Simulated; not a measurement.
# V_Al-V_O in Al2O3 (R-3c), charge −1, part 2 of 2

One charge state (−1) of a complex in Al2O3 (R-3c), run in a cell of 80 host atoms with 1 Al and 1 O taken out.

Plane-wave PAW DFT, PBEsol; relaxation and single points of a defect supercell at fixed charge in a uniform background.

So far: Starting point; Relaxing the atoms, PBEsol.

## Step 3: Levels and charges at this geometry

Level of this step: plane-wave PAW DFT, PBEsol; single point of a charged defect supercell on the structure relaxed with PBEsol; PAW set soft_1.

Defect states can disperse in a cell of this size, so the energy is taken again at a 2×2×2 shifted mesh, on the relaxed structure. This run also reports how far each state near the gap is spread, and the spin density at the nuclei.

The sampling is now a 2×2×2 shifted mesh.

File qm1_M2.point/input.yaml:

```yaml
crystal:
  checkpoint: "../qm1_M2.relax.run"
  host: checkpoint
total_charge: -1
basis:
  ecutwfc: 420
  xc_grid: 2
hamiltonian:
  xc: pbesol
  pseudopotentials: { kind: paw, paw: { folder: soft_1 }, xc_functional: pbe }
kpoints:
  mp_grid: { grid: [2, 2, 2], shift: [0.5, 0.5, 0.5] }
magnetization:
  spin_polarized: true
  initial_magnetization: 2
  spin_locking: { lock_magnetization: hard }
scf:
  occupations: { method: fermi_dirac, width: 0.01 }
  max_iter: 80
output:
  forces: true
  eigenvalues: true
  charged_corrections:
    epsilon: [3.29, 3.29, 3.26]
    static_epsilon: [9.66, 9.66, 11.75]
    defect_position: [0.525512, 0.35197, 0.449054]
  eigenstates: { localisation: true }
  populations: true
  efg: {}
  band_densities: [{ bands: [v1, v1] }, { bands: [c1, c1] }]
  write_density: true
  write_potential: true
  volumetric_format: npy
checkpoint:
  read: "../qm1_M2.relax.run"
  write: "../qm1_M2.point.run"
  compress: false
  write_wavefunctions: false
  write_every: 100000
```

On the command line:

```console
$ dft run input.yaml --threads 4 --pin off --max-ram 7536MiB --backend cpu --events-out ev --progress --plain --runs-dir out
```

Numbers of over 12 decimals in the logs are rounded to 6 here.

Log:

```text
[...]
crystal.checkpoint: the structure is that of <dir>, a `relax` run, at its step 7: its result, under pbesol at a charge of -1 e; 78 atoms read, 0 with a starting moment; crystal.structure_sha256 for this input is
[...]
Crystal: 78 atoms, lattice volume = 684.717 Å³
Basis set: ecut = 420 eV, 13355 PW (Γ), exchange–correlation on 144×144×144 points (8 copies of the dense FFT grid, shifted against one another)
Bands: 267, of which v1, the nominal top of the filled ones, is band 188 counted from 1 (187 counted from 0)
Symmetry: 1 space group operations
[...]
k-points: 4 of 8 (time reversal used)
[...]
Stability of the state it starts from, as read at its close in the collinear treatment: not read negative (Ritz values of 1 − χ₀K, real part plus size of imaginary part, from 1.1 to 1.2, by its mixing steps under no symmetry); [...]
Starting moments: Σ|m| = 2 μB on 78 of 78 sites; this step starts from the density that it was given
[...]
iter 1 solved again at ethr=3.42e-5 eV; its pass at ethr=3.10e-3 eV (dr2=1.29e-1 eV) is discarded
SCF iter   1: F=—  HF=-42725.139749 eV  |F-HF|=—  |Δ(HF+E_count)|=         —  Δρ=3.54e-3 (↑2.87e-4 ↓3.54e-3)  dr2=1.25e-1  dr2_m=1.94e-2  M=2.000 μB ∫|m|=2.088 μB  β_m=0.30  ethr=3.42e-5  ⟨swp⟩=9.8  Hψ=15723  notcnv=0
[...]
spin=Collinear: Kerker preconditioning applied to the charge; magnetization (m = ρ↑ − ρ↓) channel mixes plain (no charge-response kernel on spin).
SCF iter   2: F=—  HF=-42725.137022 eV  |F-HF|=—  |Δ(HF+E_count)|=   2.73e-3  Δρ=1.94e-3 (↑4.74e-4 ↓1.94e-3)  dr2=3.06e-2  dr2_m=4.63e-3  M=2.000 μB ∫|m|=2.090 μB  β_m=0.26  ethr=3.32e-5  ⟨swp⟩=2.2  Hψ=2797  notcnv=0
[...]
SCF iter  14: F=-42725.134559 eV  HF=-42725.134559 eV  |F-HF|=1.01e-9  |Δ(HF+E_count)|=   1.12e-9  Δρ=3.80e-7 (↑1.12e-7 ↓3.80e-7)  dr2=1.70e-9  dr2_m=2.13e-10  M=2.000 μB ∫|m|=2.087 μB  ethr=3.98e-12  ⟨swp⟩=7.2  Hψ=9066  notcnv=0
SCF 1 converged in 14 iterations: F = -42725.134559 eV  dr2 = 1.70e-9
[...]
SCF converged after 14 iterations
[...]
Magnetization: 2.0000 μB (189.0000 up, 187.0000 down)
Absolute magnetization: 2.0906 μB (∫|ρ↑−ρ↓|, with the PAW one-centre terms)
[...]
Per-site moments (μB) at R_I (Å): [(-0.000367721, 0.764138), (0.000135871, 0.763919), (0.000249004, 0.766329), [... 75 left out ...]
Free energy (F): -42725.134559 eV
[...]
Internal energy: -42725.130849 eV  (E = F + TS)
E sigma→0 (E₀):  -42725.132704 eV
Entropy (-TS):   -0.003710 eV (-0.048 meV/atom)
Fermi energy:    8.936150 (↑ 11.953793, ↓ 7.612087) eV
[...]
--- Forces (eV/Å), atoms counted from 1 ---
  atom   1  Al     0.00662311     0.00752075    -0.04873018
  atom   2  Al    -0.00979355    -0.00005777     0.03040474
  [... 12 atoms left out ...]
  atom  15  O     -0.01806207    -0.02982967    -0.01938913
  [... 1 atom left out ...]
  atom  17  O      0.01357079     0.00908576     0.00565821
  [... 1 atom left out ...]
  atom  19  O      0.02323005     0.03376401    -0.03187882
  [... 5 atoms left out ...]
  atom  25  O      0.01358123    -0.02068160    -0.01529084
  [... 14 atoms left out ...]
  atom  40  Al    -0.02729371    -0.04992754    -0.02671993
  [... 5 atoms left out ...]
  atom  46  O     -0.01653582    -0.00689537     0.00704061
  [... 1 atom left out ...]
  atom  48  O      0.00259782     0.01748385    -0.01083766
  [... 2 atoms left out ...]
  atom  51  Al     0.01700837     0.02916988     0.08088278
  atom  52  Al    -0.01432747     0.03454328    -0.03490711
  [... 2 atoms left out ...]
  atom  55  O     -0.01226861    -0.02500783     0.02055820
  [... 23 atoms left out ...]
  max |Σ_I F_I| component: 9.80e-6 eV/Å
--- PAW observables at the nuclei: V_zz in 10²¹ V/m², potentials from the cell's mean, atoms counted from 1 ---
  [... 28 lines on atoms farther from the defect left out ...]
  atom  15  O  V_zz =    -4.225819   η = 0.3429   by run symmetry: allowed
            electrostatic potential = -624.130594 V   contact ρ = 2145.001068 e/Å³   contact ρ_s (e/Å³): all electrons +0.318001, valence +0.350641
  [... 2 lines on atoms farther from the defect left out ...]
  atom  17  O  V_zz =    -3.997322   η = 0.8431   by run symmetry: allowed
[...]
atom  19  O  V_zz =    -3.440237   η = 0.8159   by run symmetry: allowed
[...]
atom  25  O  V_zz =    -3.785702   η = 0.8779   by run symmetry: allowed
[...]
atom  40  Al V_zz =    +1.517712   η = 0.3779   by run symmetry: allowed
[...]
atom  46  O  V_zz =    -3.013719   η = 0.7880   by run symmetry: allowed
[...]
atom  48  O  V_zz =    -3.329064   η = 0.6549   by run symmetry: allowed
[...]
atom  51  Al V_zz =    +2.157789   η = 0.6483   by run symmetry: allowed
[...]
atom  52  Al V_zz =    +1.084814   η = 0.2207   by run symmetry: allowed
[...]
atom  55  O  V_zz =    -3.591956   η = 0.5837   by run symmetry: allowed
[...]
F Makov-Payne    = n/a  (the rows are of the electrons' constant alone; dft place-levels tells what screens the charge)
[...]
--- Band table (eV; the first three rows and the last of 8) ---
[...]
[... further k-points left out ...]
--- Löwdin populations: 78 sites ---
  site symbol       q [e]    m [muB]
     0     Al      1.7528    -0.0028
     1     Al      1.7549     0.0005
  [... 12 atoms left out ...]
    14      O      6.7706     0.0282
  [... 1 atom left out ...]
    16      O      6.7851     0.0770
  [... 1 atom left out ...]
    18      O      6.6962     0.2743
  [... 5 atoms left out ...]
    24      O      6.6898     0.2868
  [... 14 atoms left out ...]
    39     Al      1.9123     0.3264
  [... 5 atoms left out ...]
    45      O      6.7851     0.0881
  [... 1 atom left out ...]
    47      O      6.7762     0.0152
  [... 2 atoms left out ...]
    50     Al      1.7933     0.1391
    51     Al      1.8519     0.1864
  [... 2 atoms left out ...]
    54      O      6.7743     0.0250
  [... 23 atoms left out ...]
  spilling = 0.008096 (of n_electrons = 376.000000)
--- Band densities, each state counted as filled ---
  window                                       electrons  max residual (eV)  cut levels
  bands: [v1, v1]                    1.000000 + 1.000000             6.3e-5           0
  bands: [c1, c1]                    1.000000 + 1.000000             4.5e-4           0
```

The job ended after 2.5 min (4 threads of Arm Neoverse V2, shared host; peak memory 3.9 GiB).

Under PBEsol at a 2×2×2 shifted mesh the largest force component on this structure is 0.10 eV/Å.

States next to the filling edge at the first k-point, on the run's own zero (eigenstates.tsv). The participation number counts the atoms that a state is spread over, of 78; bands count from 0.

```tsv
spin	band	energy (eV)	occupation	participation	largest share on	share
down	181	6.952	1.00	37.0	O9	0.07
down	182	6.999	1.00	32.1	O9	0.08
down	183	7.155	1.00	13.3	O25	0.18
down	184	7.412	1.00	7.4	O17	0.32
down	185	7.453	1.00	5.8	O46	0.37
down	186	7.557	1.00	3.7	O24	0.50
down	187	7.725	0.00	5.7	O25	0.29
down	188	11.661	0.00	9.0	Al40	0.24
down	189	13.778	0.00	72.4	Al40	0.03
down	190	14.962	0.00	57.6	Al51	0.06
down	191	15.326	0.00	12.7	Al40	0.21
up	183	6.992	1.00	33.8	O5	0.08
up	184	7.152	1.00	10.7	O25	0.19
up	185	7.229	1.00	9.4	O17	0.23
up	186	7.335	1.00	6.9	O46	0.27
up	187	7.426	1.00	4.0	O24	0.48
up	188	10.155	1.00	7.7	Al40	0.28
up	189	13.661	0.00	74.9	Al51	0.02
up	190	14.570	0.00	9.2	Al51	0.22
up	191	14.821	0.00	23.5	Al52	0.14
up	192	15.382	0.00	38.1	Al51	0.09
up	193	16.008	0.00	42.0	O78	0.07
```

Valence electrons by atom (Löwdin), nearest atoms first, with the excess over far atoms of the same element, which can also hold differences between inequivalent host sites (the log counts sites from 0):

```tsv
atom	distance from the centre (Å)	electrons	excess
O17	2.24	6.785	0.009
Al51	2.24	1.793	0.038
O46	2.30	6.785	0.009
O25	2.38	6.690	-0.086
O19	2.39	6.696	-0.080
Al40	2.49	1.912	0.157
O15	2.70	6.771	-0.005
Al52	2.74	1.852	0.097
```

The largest moments in the atoms' spheres: O25 0.23, O19 0.22, O46 0.07, O17 0.06, O77 0.06, O74 0.05 μB.

Contact couplings A = (2/3) μ0 ge μB gN μN ρs / (2S h), for each element's most abundant magnetic isotope:

```tsv
atom	isotope	distance from the centre (Å)	contact spin density (e/Å³)	A (MHz)
Al40	27Al	2.49	2.11	182.6
Al52	27Al	2.74	0.729	62.9
Al51	27Al	2.24	0.467	40.3
O56	17O	3.47	0.594	-26.7
O78	17O	3.29	0.529	-23.7
O15	17O	2.70	0.318	-14.3
O25	17O	2.38	0.230	-10.3
O45	17O	3.60	0.222	-10.0
O63	17O	2.93	0.206	-9.2
O19	17O	2.39	0.205	-9.2
```

Spin density in the bc plane at fractional x = 0.526, through the centre, with atoms of O and Al within 0.45 Å of it.

Ten even steps from '_' (0.00 e/Å³) to '@' (0.14 e/Å³), each cell a mean:
```
__________________________________________________________
__________________________________________________________
__________________________________________________________
__________________________________________________________
__________________________________________________________
______....__________....__________________________________
______::::__________::::__________________________________
____________________..::..________________________________
______________....________________________________________
__________..........______________________________________
__________..::::::....____________________________________
__________....::::......__________________________________
______________..........__________________________________
__________________________________________________________
__________________________________________________________
______________________________..::..______________________
__________________....________::++++..____________________
__________________::%%++..______--++::..__________________
__________________..**%%::__________==@@--______......____
__________________..++##::__________..**==..______________
____________________..::::____________....________________
__________________________________________________________
__________________________________________________________
__________________________________________________________
```
Columns run along b (10.3 Å), rows up along c (10.3 Å). Atoms in or near the plane, at fractional coordinates: O at (0.13, 0.28), O at (0.13, 0.77), O at (0.64, 0.26), O at (0.62, 0.78), Al at (0.08, 0.08), O at (0.37, 0.21), Al at (0.08, 0.57), O at (0.37, 0.72), Al at (0.56, 0.09), O at (0.88, 0.22), Al at (0.57, 0.57), O at (0.87, 0.72).

Electrostatic potential energy in the bc plane at fractional x = 0.526, through the centre, with atoms of O and Al within 0.45 Å of it. With pseudopotentials it is smooth inside the atoms' cores, unlike the true potential.

Ten even steps from '_' (-26 eV) to '@' (15 eV), each cell a mean:
```
@@@@%%%%####%%%%##****##%%@@@@@@@@%%%%%%%%%%%%##**##%%%%@@
@@@@@@@@@@%%%%%%%%**++++**%%@@@@@@@@@@@@@@@@%%##++++**##%%
@@@@@@@@@@@@@@@@%%##++++++##%%@@@@@@@@@@@@@@@@%%**++++**##
%%%%%%@@@@@@@@@@@@%%##**++**%%%%%%%%@@@@@@@@@@%%%%**++++##
%%**--==##%%%%%%%%****######%%##----**%%%%%%%%**==**######
%%**..__::##%%%%##..__::**%%%%%%--__..**%%%%%%--____--##%%
####++....++%%%%##--____..########--..==##%%%%**______--##
++++++****##%%%%%%##--____==**++++**####%%%%%%%%**::__::**
==++**++**%%%%@@@@@@%%##++##**==++++++##%%@@@@@@@@%%######
++**%%##++**%%@@@@@@@@@@@@@@##++**##++++%%%%@@@@@@@@@@@@%%
##++**##++++##@@@@@@@@@@@@@@%%**++**++==**%%%%%%@@@@@@@@@@
@@%%**++==++##@@@@@@@@@@@@@@@@%%##++++++**%%%%##%%%%@@@@@@
@@@@%%%%####%%@@@@@@@@@@@@@@@@@@@@%%####%%%%%%##**##%%%%@@
@@@@@@@@@@@@@@@@@@@@@@@@@@@@@@@@@@@@@@@@%%%%%%##**++**##%%
@@@@@@@@@@@@@@@@@@@@@@@@@@@@@@@@@@@@@@@@@@@@@@%%**++++++##
%%%%%%@@@@@@@@@@@@@@@@@@@@@@@@@@@@@@@@@@@@@@@@%%%%**++++##
%%++--==##%%%%%%%%##%%@@@@@@@@@@**==**%%%%%%%%##++**######
%%**..__--##%%%%**....--%%@@@@@@**..__==##%%%%++____--##%%
####**::::**%%%%##::____::########==__..**%%%%##..____--##
++++++**##%%%%%%%%##::____++++++++++++++##%%%%%%##::__..**
++++++++**%%%%@@@@@@%%**++**++++##**++##%%@@@@@@@@%%##**##
**++####++**%%@@@@@@@@@@@@%%##++##%%++++%%@@@@@@@@@@@@@@%%
%%**++**++++##%%%%@@@@@@@@@@%%##++++++==##%%%%%%@@@@@@@@@@
@@%%**++++++##%%####%%@@@@@@@@%%##**++++##%%%%##%%%%@@@@@@
```
Columns run along b (10.3 Å; values clipped at the 3rd and 97th percentile), rows up along c (10.3 Å). Atoms in or near the plane, at fractional coordinates: O at (0.13, 0.28), O at (0.13, 0.77), O at (0.64, 0.26), O at (0.62, 0.78), Al at (0.08, 0.08), O at (0.37, 0.21), Al at (0.08, 0.57), O at (0.37, 0.72), Al at (0.56, 0.09), O at (0.88, 0.22), Al at (0.57, 0.57), O at (0.87, 0.72).

Valence density in the bc plane at fractional x = 0.526, through the centre, with atoms of O and Al within 0.45 Å of it. It is the smooth field of the valence electrons, not physical close to the nuclei.

Ten steps, logarithmic in the rise over the least value, from '_' (0.0 e/Å³) to '@' (7.4 e/Å³), each cell a mean:
```
____..::::::::--==++++--::..____....::::::::--==++==--..__
..__......::::::::--==--::............::::::::--====--::..
::::............::::::::::::::::::..........::::::::::::::
--====--::....::------::::::--==++==--....::::------::::::
==**##**++--::--==++++==--::--++####**--::::==++**++==::::
--++##%%##++----++##%%%%++--::==##%%%%**----==**%%@@##==::
--==**####**==--==##@@@@%%++----++**##**==----++%%@@@@##==
--::--++++++--::::==##%%%%**==::--==++++==::::--++%%%%##++
--::..------::::..::--++**++==::..::------::::::::==++++==
::......::::......__..::------::......::::::--::::..::----
........::::....__________..........::::::--====--::......
__..::::::::....______________....::::--::--==++++--::..__
__....::::::::..________________....::::::::--==++==--..__
..........::....__________________....::::::::----==--::..
::::::............____________................::::::::::::
======--::....::::::..______..::------::....::------::::::
==**##**++--::--==++++--......--++****==::::--++****==--::
--++##%%##++----++##%%##==::::--**%%%%**==--==**%%@@##++--
--==**####++----++##@@@@##++::::==##%%##++----++%%@@@@##==
--::--++++==--::--++%%@@%%**==::--==++**++--::--++%%%%##++
--::..::----::::::::==****++==::..::--==----::::::==++++++
::::....::::::::::::::::------::......::::----::::..::----
......::::::----==--::............::::::::--====--::......
__..::::--::--==++++==::..____....::::::::--==++++--::____
```
Columns run along b (10.3 Å), rows up along c (10.3 Å). Atoms in or near the plane, at fractional coordinates: O at (0.13, 0.28), O at (0.13, 0.77), O at (0.64, 0.26), O at (0.62, 0.78), Al at (0.08, 0.08), O at (0.37, 0.21), Al at (0.08, 0.57), O at (0.37, 0.72), Al at (0.56, 0.09), O at (0.88, 0.22), Al at (0.57, 0.57), O at (0.87, 0.72).

From the caveats of place-levels on the PBEsol run of this state at a 2×2×2 shifted mesh, each cut to its opening words:

- charge −1 (2 μB): its displacements don't fall off away from the defect: farther atoms stand 0.018 Å off the host's places
- charge −1 (2 μB): its moments are held at its close (magnetization.spin_locking), by a field of 1.315 eV a Bohr magneton, and its energy and levels are of the state that this [...]

## Step 4: Results

| Item | Value |
| --- | --- |
| charge | −1 |
| total moment | 2.00 μB, locked in the input |
| energy over the lowest state of this charge, uncorrected | 2.96 eV |
| energy gained in the first finished relaxation of this state as set up | 3.64 eV, from the randomly displaced start |
| largest displacement from the ideal sites | 0.20 Å |
| atoms nearest to the centre | O 2.24, Al 2.24, O 2.30, O 2.38, O 2.39, Al 2.49 Å |
| correction by place-levels, image charge and alignment (PBEsol) | 0.65 eV |
| states at the filling edge | filled in part |

What this shows: At charge −1 the cell relaxes by 3.64 eV from its start (a figure that depends in part on that start) in its first finished relaxation; after the last one (PBEsol) atoms stand up to 0.20 Å from the ideal sites. place-levels (PBEsol) holds charge −1 at 0 μB (lowest) and 2 μB (2.97 eV over the lowest), and puts (0/−1) at 0.92 eV and (−1/−2) at 4.27 eV above the valence top, with a gap of 6.04 eV. Another run of this charge, with another spin or start, lies 2.96 eV lower under PBEsol at a 2×2×2 shifted mesh, so this is not the ground state. The energy fell by 3.641 eV from the randomly displaced start; against the sites as typed, Al1 ends farthest off, by 0.20 Å. Under PBEsol at a 2×2×2 shifted mesh, some levels at the filling edge are filled in part, under a smearing of 0.01 eV. What this leaves open: PBEsol makes the gap too small and tends to spread out bound carriers.

[Logs are printed without paths, hosts, clocks, repeated set-up lines and the standing remarks that a program may print on its own settings, such as how far it seeks lower states.]

[Hosts, paths, dates, database ids (printed as entryN), source tags and the programs' standing remarks are cut or masked in the printed files.]

[A defect's name tells the site on which it was built; relaxed atoms can leave that site.]

[For some hosts the program warned that the k-mesh of the response run may be too coarse for force constants and the static dielectric constant; such warnings are not shown here.]
